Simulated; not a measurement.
# Charge state +2 of P_Ga in GaN (F-43m)

Aim: the structure, spin and electronic states of P_Ga in GaN (F-43m) with charge +2. The model is a cell of 54 host atoms with 1 Ga taken out and 1 P put in.

Program: an electronic-structure code. Level of theory: plane-wave PAW DFT, r2SCAN; relaxation and single points of a defect supercell at fixed charge in a uniform background. Results are calculated unless marked as measured.

## 1. The starting structure

The cell holds 54 atoms: 26 Ga, 27 N and 1 P. Its edges and angles: a = 9.542 Å, b = 9.542 Å, c = 9.542 Å, α = 60.0°, β = 60.0°, γ = 60.0°. It derives from GaN (space group F-43m). Nearest the centre at fractional (0.333, 0.667, 0.667): P35 at 0.00 Å, N30 at 1.95 Å, N18 at 1.95 Å, N34 at 1.95 Å, N36 at 1.95 Å, Ga33 at 3.18 Å, Ga51 at 3.18 Å, Ga29 at 3.18 Å. The cell carries charge +2.

Coordinates:

```xyz
54
Lattice="0.0000 6.7473 6.7473 6.7473 0.0000 6.7473 6.7473 6.7473 0.0000" Properties=species:S:1:pos:R:3 pbc="T T T"
Ga    0.0000    0.0000    0.0000
N     1.1245    1.1245    1.1245
Ga    2.2491    2.2491    0.0000
N     3.3736    3.3736    1.1245
Ga    4.4982    4.4982    0.0000
N     5.6227    5.6227    1.1245
Ga    2.2491    0.0000    2.2491
N     3.3736    1.1245    3.3736
Ga    4.4982    2.2491    2.2491
N     5.6227    3.3736    3.3736
Ga    6.7473    4.4982    2.2491
N     7.8718    5.6227    3.3736
Ga    4.4982    0.0000    4.4982
N     5.6227    1.1245    5.6227
Ga    6.7473    2.2491    4.4982
N     7.8718    3.3736    5.6227
Ga    8.9964    4.4982    4.4982
N    10.1209    5.6227    5.6227
Ga    0.0000    2.2491    2.2491
N     1.1245    3.3736    3.3736
Ga    2.2491    4.4982    2.2491
N     3.3736    5.6227    3.3736
Ga    4.4982    6.7473    2.2491
N     5.6227    7.8718    3.3736
Ga    2.2491    2.2491    4.4982
N     3.3736    3.3736    5.6227
Ga    4.4982    4.4982    4.4982
N     5.6227    5.6227    5.6227
Ga    6.7473    6.7473    4.4982
N     7.8718    7.8718    5.6227
Ga    4.4982    2.2491    6.7473
N     5.6227    3.3736    7.8718
Ga    6.7473    4.4982    6.7473
N     7.8718    5.6227    7.8718
P     8.9964    6.7473    6.7473
N    10.1209    7.8718    7.8718
Ga    0.0000    4.4982    4.4982
N     1.1245    5.6227    5.6227
Ga    2.2491    6.7473    4.4982
N     3.3736    7.8718    5.6227
Ga    4.4982    8.9964    4.4982
N     5.6227   10.1209    5.6227
Ga    2.2491    4.4982    6.7473
N     3.3736    5.6227    7.8718
Ga    4.4982    6.7473    6.7473
N     5.6227    7.8718    7.8718
Ga    6.7473    8.9964    6.7473
N     7.8718   10.1209    7.8718
Ga    4.4982    4.4982    8.9964
N     5.6227    5.6227   10.1209
Ga    6.7473    6.7473    8.9964
N     7.8718    7.8718   10.1209
Ga    8.9964    8.9964    8.9964
N    10.1209   10.1209   10.1209
```

Known beforehand: the electronic dielectric constant, 6.00, and the static one, 10.56, computed on the host (DFPT, PBEsol, on the r2SCAN cell), and a cell off the functional's own equilibrium shifts the ionic part.

The cell's shortest repeat is 9.5 Å.

## 2. Relaxing the atoms, r2SCAN

Random displacements of about 0.05 Å break the site symmetry at the start, so that the relaxation can reach a distorted minimum if there is one. Forces are taken on a 2×2×2 shifted mesh. The cell holds 2 electrons fewer than the neutral one, with a uniform background that keeps it neutral on the whole.

Contents of qp2.relax/input.yaml:

```yaml
crystal:
  lattice:
    - [0.0, 2.24909694, 2.24909694]
    - [2.24909694, 0.0, 2.24909694]
    - [2.24909694, 2.24909694, 0.0]
  atoms:
    - { symbol: Ga, position: [0.0, 0.0, 0.0] }
    - { symbol: "N", position: [0.25, 0.25, 0.25] }
  supercell: [3, 3, 3]
  defects: [{ substitution: { at: 34, symbol: P } }]
total_charge: 2
basis:
  ecutwfc: 500
  xc_grid: 2
hamiltonian:
  xc: r2scan
  pseudopotentials: { kind: paw, paw: { folder: soft_1 } }
kpoints:
  mp_grid: { grid: [2, 2, 2], shift: [0.5, 0.5, 0.5] }
scf:
  occupations: { method: fixed }
  max_iter: 100
output:
  forces: true
  charged_corrections: { epsilon: 6.0, static_epsilon: 10.56 }
relax:
  f_tol: 0.02
  max_steps: 80
  random_displacement: { amplitude: 0.05, seed: 6654 }
checkpoint:
  write: "../qp2.relax.run"
  compress: false
  write_wavefunctions: true
  write_every: 100000
```

On the command line:

```console
$ dft run input.yaml --threads 4 --pin off --max-ram 15073MiB --backend cpu --events-out ev --progress --plain --runs-dir out
```

Numbers of over 12 decimals in the logs are rounded to 6 here.

The program printed:

```text
[... repeated set-up lines and file paths are left out, and long positions are rounded to six places ...]
Engine: dft, aarch64-unknown-linux-gnu
Pseudopotentials: kind: paw
Pseudopotential: Ga, paw, valence charge 13, recommended cutoff 500 eV (meta_gga), soft_1/Ga.paw
Pseudopotential: N, paw, valence charge 5, recommended cutoff 500 eV (meta_gga), soft_1/N.paw
Pseudopotential: P, paw, valence charge 5, recommended cutoff 500 eV (meta_gga), soft_1/P.paw
Functional definition: r2SCAN
  parameter k0 = 0.174
  parameter k1 = 0.065
  parameter a1 = 4.9479
  exchange = r2scan_x(k0 = k0, k1 = k1, a1 = a1)
  correlation = r2scan_c
Crystal: 54 atoms, lattice volume = 614.353 Å³
Basis set: ecut = 500 eV, 15593 PW (Γ), exchange–correlation on 144×144×144 points (8 copies of the dense FFT grid, shifted against one another)
Bands: 292, of which v1, the nominal top of the filled ones, is band 238 counted from 1 (237 counted from 0)
Symmetry: 1 space group operations
k-points: 4 of 8 (time reversal used)
Non-local potential: Ga, projectors of the file, l = 0: 2, l = 1: 2, l = 2: 3, l = 3: 1
Non-local potential: N, projectors of the file, l = 0: 2, l = 1: 2, l = 2: 1
Non-local potential: P, projectors of the file, l = 0: 2, l = 1: 2, l = 2: 1
PAW form: soft (Blöchl's): semilocal exchange-correlation on the pseudo side does not see the compensation charge
PAW frozen core: Ga, regenerated for the run's functional (the file was generated under x = pbe(κ = 0.804, μ = 0.219515), c = pbe(β = 0.066725))
PAW frozen core: N, regenerated for the run's functional (the file was generated under x = pbe(κ = 0.804, μ = 0.219515), c = pbe(β = 0.066725))
PAW frozen core: P, regenerated for the run's functional (the file was generated under x = pbe(κ = 0.804, μ = 0.219515), c = pbe(β = 0.066725))
PAW one-centre angular grid: Ga, 590 points (default); XC on 160 Gauss nodes
PAW one-centre angular grid: N, 302 points (default); XC on 160 Gauss nodes
PAW one-centre angular grid: P, 302 points (default); XC on 160 Gauss nodes
Initial density: superposition of atomic densities (chi_scale 0.1, normalization cell, long waves kept (reshape's long-wave potential 0.18 eV rms))
Initial wavefunctions: pseudopotential atomic-orbital guess
Functional: x = r2scan, c = r2scan; τ floored in thin density (d = 2e-4 eV/Å³)
SCF iter   1: F=—  HF=-109771.161487 eV  |F-HF|=—  |Δ(HF+E_count)|=         —  Δρ=1.30e-1  dr2=9.14e1  dr2_τ=7.65e0  ethr=3.10e-3  ⟨swp⟩=5.0  Hψ=3158  notcnv=0  defer=200
preconditioner: auto → Resta (q_TF=auto, 2.615 Å⁻¹)  ε∞=4.3  [insulator: Δε(μ)=3.287 eV  Ē_g=18.116 eV  n_scr=168 (ndim 8)  ℏωp=32.7 eV  f_vac=0.000  ε∞_Penn≈4.3]
SCF iter   2: F=—  HF=-109749.324718 eV  |F-HF|=—  |Δ(HF+E_count)|=    2.18e1  Δρ=5.60e-2  dr2=1.31e1  dr2_τ=1.13e0  ethr=3.10e-3  ⟨swp⟩=3.0  Hψ=2263  notcnv=0  defer=204
SCF iter   3: F=—  HF=-109748.659652 eV  |F-HF|=—  |Δ(HF+E_count)|=   6.65e-1  Δρ=1.91e-2  dr2=1.85e0  dr2_τ=1.26e-1  ethr=2.75e-3  ⟨swp⟩=3.0  Hψ=1337  notcnv=0  defer=206
SCF iter   4: F=—  HF=-109748.466969 eV  |F-HF|=—  |Δ(HF+E_count)|=   1.93e-1  Δρ=5.27e-3  dr2=1.15e-1  dr2_τ=6.95e-3  ethr=3.89e-4  ⟨swp⟩=4.0  Hψ=2238  notcnv=0  defer=208
SCF iter   5: F=—  HF=-109748.525432 eV  |F-HF|=—  |Δ(HF+E_count)|=   5.85e-2  Δρ=2.40e-3  dr2=3.55e-2  dr2_τ=5.10e-3  ethr=2.42e-5  ⟨swp⟩=3.0  Hψ=1940  notcnv=0  defer=208
SCF iter   6: F=—  HF=-109748.513022 eV  |F-HF|=—  |Δ(HF+E_count)|=   1.24e-2  Δρ=6.00e-4  dr2=1.96e-3  dr2_τ=1.22e-4  ethr=7.46e-6  ⟨swp⟩=3.0  Hψ=1940  notcnv=0  defer=208
SCF iter   7: F=—  HF=-109748.512856 eV  |F-HF|=—  |Δ(HF+E_count)|=   1.65e-4  Δρ=2.22e-4  dr2=2.57e-4  dr2_τ=3.59e-5  ethr=4.12e-7  ⟨swp⟩=2.0  Hψ=2123  notcnv=0  defer=208
SCF iter   8: F=—  HF=-109748.512852 eV  |F-HF|=—  |Δ(HF+E_count)|=   4.11e-6  Δρ=7.32e-5  dr2=2.10e-5  dr2_τ=1.68e-6  ethr=5.40e-8  ⟨swp⟩=2.0  Hψ=1924  notcnv=0  defer=208
SCF iter   9: F=-109748.512883 eV  HF=-109748.512884 eV  |F-HF|=9.93e-7  |Δ(HF+E_count)|=   3.18e-5  Δρ=2.28e-5  dr2=3.31e-6  dr2_τ=2.73e-7  ethr=2.10e-9  ⟨swp⟩=4.0  Hψ=3408  notcnv=0
SCF 1 converged in 9 iterations: F = -109748.512883 eV  dr2 = 3.31e-6
  greatest PAW one-centre occupation: 0.994 electrons in one spin orbital (limit 2), on the Ga atom at site 32 (counted from 0), in its partial waves of l = 2
relax step   1: F+E_penalty+E_count = -109748.51288313 eV  Δ(F+E_penalty+E_count) = +0.000e0 eV  max|allowed force component| = 3.404e0 eV/Å  Δτ_max = 0.0000 Å  (9 SCF iters, dr2 threshold 1.00e-5 eV, accepted)
[... the SCF cycles and remarks between the steps are left out from here to the last step ...]
relax step   2: F+E_penalty+E_count = -109750.91652668 eV  Δ(F+E_penalty+E_count) = -2.404e0 eV  max|allowed force component| = 2.198e0 eV/Å  Δτ_max = 0.1089 Å  (6 SCF iters, dr2 threshold 1.00e-4 eV, accepted)
relax step   3: F+E_penalty+E_count = -109752.22582371 eV  Δ(F+E_penalty+E_count) = -1.309e0 eV  max|allowed force component| = 6.078e-1 eV/Å  Δτ_max = 0.1312 Å  (6 SCF iters, dr2 threshold 1.00e-4 eV, accepted)
relax step   4: F+E_penalty+E_count = -109752.29810458 eV  Δ(F+E_penalty+E_count) = -7.228e-2 eV  max|allowed force component| = 1.906e-1 eV/Å  Δτ_max = 0.0512 Å  (6 SCF iters, dr2 threshold 2.83e-5 eV, accepted)
relax step   5: F+E_penalty+E_count = -109752.30849424 eV  Δ(F+E_penalty+E_count) = -1.039e-2 eV  max|allowed force component| = 9.462e-3 eV/Å  Δτ_max = 0.0129 Å  (6 SCF iters, dr2 threshold 2.78e-6 eV, accepted)
iter 1 solved again at ethr=5.97e-11 eV; its pass at ethr=3.10e-3 eV (dr2=2.84e-7 eV) is discarded
SCF iter   1: F=—  HF=-109752.308494 eV  |F-HF|=—  |Δ(HF+E_count)|=         —  Δρ=6.66e-6  dr2=2.84e-7  dr2_τ=2.83e-8  ethr=5.97e-11  ⟨swp⟩=1.0  Hψ=2944  notcnv=0  defer=200
SCF iter   2: F=-109752.308494 eV  HF=-109752.308494 eV  |F-HF|=3.98e-8  |Δ(HF+E_count)|=   4.12e-8  Δρ=3.44e-6  dr2=8.61e-8  dr2_τ=4.04e-9  ethr=2.10e-11  ⟨swp⟩=2.0  Hψ=3967  notcnv=0
SCF 6 converged in 2 iterations: F = -109752.308494 eV  dr2 = 8.61e-8
relax step   6: F+E_penalty+E_count = -109752.30849439 eV  Δ(F+E_penalty+E_count) = -1.553e-7 eV  max|allowed force component| = 9.490e-3 eV/Å  Δτ_max = 0.0000 Å  (2 SCF iters, accepted)
NSCF: frozen V_eff on 4 k-points
the band table was solved once a step of the walk had ended and its energy, with any forces and stress, was formed, with the checks that follow a solve (4648 applications of the Hamiltonian). They found nothing against the state; [...]
iter 1 solved again at ethr=1.81e-11 eV; its pass at ethr=3.10e-3 eV (dr2=8.60e-8 eV) is discarded
SCF iter   1: F=—  HF=-109752.308494 eV  |F-HF|=—  |Δ(HF+E_count)|=         —  Δρ=3.44e-6  dr2=8.61e-8  dr2_τ=4.05e-9  ethr=1.81e-11  ⟨swp⟩=1.0  Hψ=3244  notcnv=0
SCF iter   2: F=-109752.308494 eV  HF=-109752.308494 eV  |F-HF|=1.64e-8  |Δ(HF+E_count)|=   3.82e-8  Δρ=2.30e-6  dr2=3.90e-8  dr2_τ=6.66e-10  ethr=1.81e-11  ⟨swp⟩=3.0  Hψ=3074  notcnv=0
SCF 7 converged in 2 iterations: F = -109752.308494 eV  dr2 = 3.90e-8
NSCF: frozen V_eff on 4 k-points
the band table was solved once a step of the walk had ended and its energy, with any forces and stress, was formed, with the checks that follow a solve (3553 applications of the Hamiltonian). They found nothing against the state; [...]
SCF converged after 2 iterations
Free energy (F): -109752.308494 eV
Harris-Foulkes:  -109752.308494 eV  (|F-HF|=1.64e-8)
Internal energy: -109752.308494 eV  (E = F + TS)
E sigma→0 (E₀):  -109752.308494 eV
Fermi energy:    9.278580 eV
--- Per-component energies (eV) ---
  E_band       = -413.421833
  E_kinetic    = 6420.747112
  E_local      = -37430.315434  (includes V_loc(G=0)·N_el)
  E_nonlocal   = -1320.474157
  E_hartree    = 23626.135110
  E_xc         = -3117.465990
  E_vxc        = -3758.854900  (∫ρ·V_xc dr)
  E_paw        = -56369.908069  (= ΣΔE_a)
  E_vpaw       = -11781.593513  (= ΣTr[D̂ρ^β])
  E_aug_tail   = 0.000557  (compensation charges beyond the density's cutoff)
  E_vtau       = 204.799059  (kinetic-family band-sum trace: ∫τ·v_τ [+ j·A + Jᵃ·Aᵃ] dr)
  E_ewald      = -41543.158834
  E_core_change = -17.868791  (= ΣΔE_core)
  E_smearing   = -0.000000  (= −TS)
  E_closure    = -0.000000  (closes the sum)
  E_deformation_potential = 35.982898  (in the stress; not in F)
  Σ components = -109752.308494   (vs F -109752.308494, Δ=0.00e0)
--- Forces (eV/Å), atoms counted from 1 ---
  atom   1  Ga    -0.00036658    -0.00018315     0.00014179
  atom   2  N     -0.00025326     0.00005698     0.00016396
  [... 14 atoms left out ...]
  atom  17  Ga     0.00456867     0.00020200     0.00026233
  atom  18  N     -0.00961690     0.00705647     0.00783425
  [... 6 atoms left out ...]
  atom  25  Ga    -0.00369470     0.00066622    -0.00099878
  [... 3 atoms left out ...]
  atom  29  Ga    -0.00145262     0.00271090    -0.00129344
  atom  30  N      0.00795436    -0.00667675     0.00915618
  [... 2 atoms left out ...]
  atom  33  Ga    -0.00072172    -0.00146240     0.00328580
  atom  34  N      0.00643253     0.00941590    -0.00659968
  atom  35  P      0.00255032    -0.00318054    -0.00239806
  atom  36  N     -0.00795343    -0.00700057    -0.00675235
  [... 10 atoms left out ...]
  atom  47  Ga    -0.00084010     0.00030411    -0.00391039
  [... 7 atoms left out ...]
  max |Σ_I F_I| component: 6.02e-3 eV/Å
--- Charged-cell corrections in eV (Makov–Payne, q = +2.000 e, ε = 10.560) ---
  F (periodic)     = -109752.308494  (uncorrected; the corrections below are reported, never added to it)
  E_corr1          = +0.926584  (monopole, q²α_M/2εL)
  F Makov-Payne    = -109751.381911  (F + E_corr1; no measured alignment; for a localised charge, not one spread in a band: unchecked)
  no potential alignment in this run, which stands beside a crystal: run the host's input off dft write-host-input, and read the two finished runs by dft place-levels (neither reads a slab, a wire or a sheet, whose cell leaves a vacuum)
--- Band table (eV) ---
  k-point 0: bands = ["-9.2146", "-7.1241", "-6.8120", "-6.7734", [... 284 left out ...] "18.5588", "18.8122", "18.9279", "19.0977"]
  k-point 1: bands = ["-9.2100", "-7.0368", "-6.9009", "-6.8071", [... 284 left out ...] "18.3964", "18.4148", "18.8508", "18.9800"]
  [... further k-points left out ...]
--- Relaxed structure (6 steps of the walk, 6 accepted, 0 SCFs on fresh bases) ---
  F+E_penalty+E_count = -109752.30849439 eV   max|allowed force component| = 9.490e-3 eV/Å
  atoms:
    - { symbol: Ga, position: [-0.001874, 0.001272, 0.002017] }
    - { symbol: N, position: [0.082477, 0.083544, 0.084286] }
    [... 14 atoms left out ...]
    - { symbol: Ga, position: [0.001274, 0.663825, 0.664567] }
    - { symbol: N, position: [0.113594, 0.739836, 0.740589] }
    [... 6 atoms left out ...]
    - { symbol: Ga, position: [0.329523, 0.335594, 0.004904] }
    [... 3 atoms left out ...]
    - { symbol: Ga, position: [0.329526, 0.335585, 0.664581] }
    - { symbol: N, position: [0.405520, 0.447893, 0.740583] }
    [... 2 atoms left out ...]
    - { symbol: Ga, position: [0.329528, 0.663824, 0.336336] }
    - { symbol: N, position: [0.405514, 0.739838, 0.448649] }
    - { symbol: P, position: [0.332550, 0.666833, 0.667587] }
    - { symbol: N, position: [0.405507, 0.739823, 0.740573] }
    [... 10 atoms left out ...]
    - { symbol: Ga, position: [0.669851, 0.335594, 0.664575] }
    [... 7 atoms left out ...]
```

The job ended after 5.5 min (4 threads of Arm Neoverse V1, shared host; peak memory 5.1 GiB; 22 min of CPU time).

The steps of the relaxation:

```tsv
step	energy less that of the first step (eV)	largest force component (eV/Å)
1	0.0000	3.4043
2	-2.4036	2.1978
3	-3.7129	0.6078
4	-3.7852	0.1906
5	-3.7956	0.0095
6	-3.7956	0.0095
```

The atoms that moved most (Å, from the sites as typed, ahead of the random displacement, the mean shift of all atoms taken out):

```tsv
atom	dx	dy	dz	length
N36	-0.140	-0.140	-0.140	0.242
N34	0.140	0.140	-0.140	0.242
N18	-0.140	0.140	0.140	0.242
N30	0.140	-0.140	0.140	0.242
Ga17	-0.041	-0.007	-0.007	0.042
Ga51	-0.006	0.041	0.006	0.042
Ga23	0.007	-0.041	0.006	0.042
Ga25	0.041	0.006	-0.006	0.042
```

The largest force component ends at 0.0095 eV/Å, within the tolerance of 0.02 eV/Å. The energy fell by 3.80 eV, counted from the randomly displaced start.

Neighbours of P35 at the end:

```tsv
atom	distance (Å)
N36	1.706
N34	1.706
N30	1.706
N18	1.706
Ga29	3.190
Ga33	3.190
Ga13	3.190
Ga47	3.190
Ga21	3.190
Ga25	3.190
Ga51	3.190
Ga17	3.190
Ga53	3.190
Ga5	3.190
Ga31	3.190
Ga23	3.190
```

(Part 1 of 2 ends here.)

[Logs are printed without paths, hosts, clocks, repeated set-up lines and the standing remarks that a program may print on its own settings, such as how far it seeks lower states.]

[Hosts, paths, dates, database ids (printed as entryN), source tags and the programs' standing remarks are cut or masked in the printed files.]

[A defect's name tells the site on which it was built; relaxed atoms can leave that site.]

[For some hosts the program warned that the k-mesh of the response run may be too coarse for force constants and the static dielectric constant; such warnings are not shown here.]
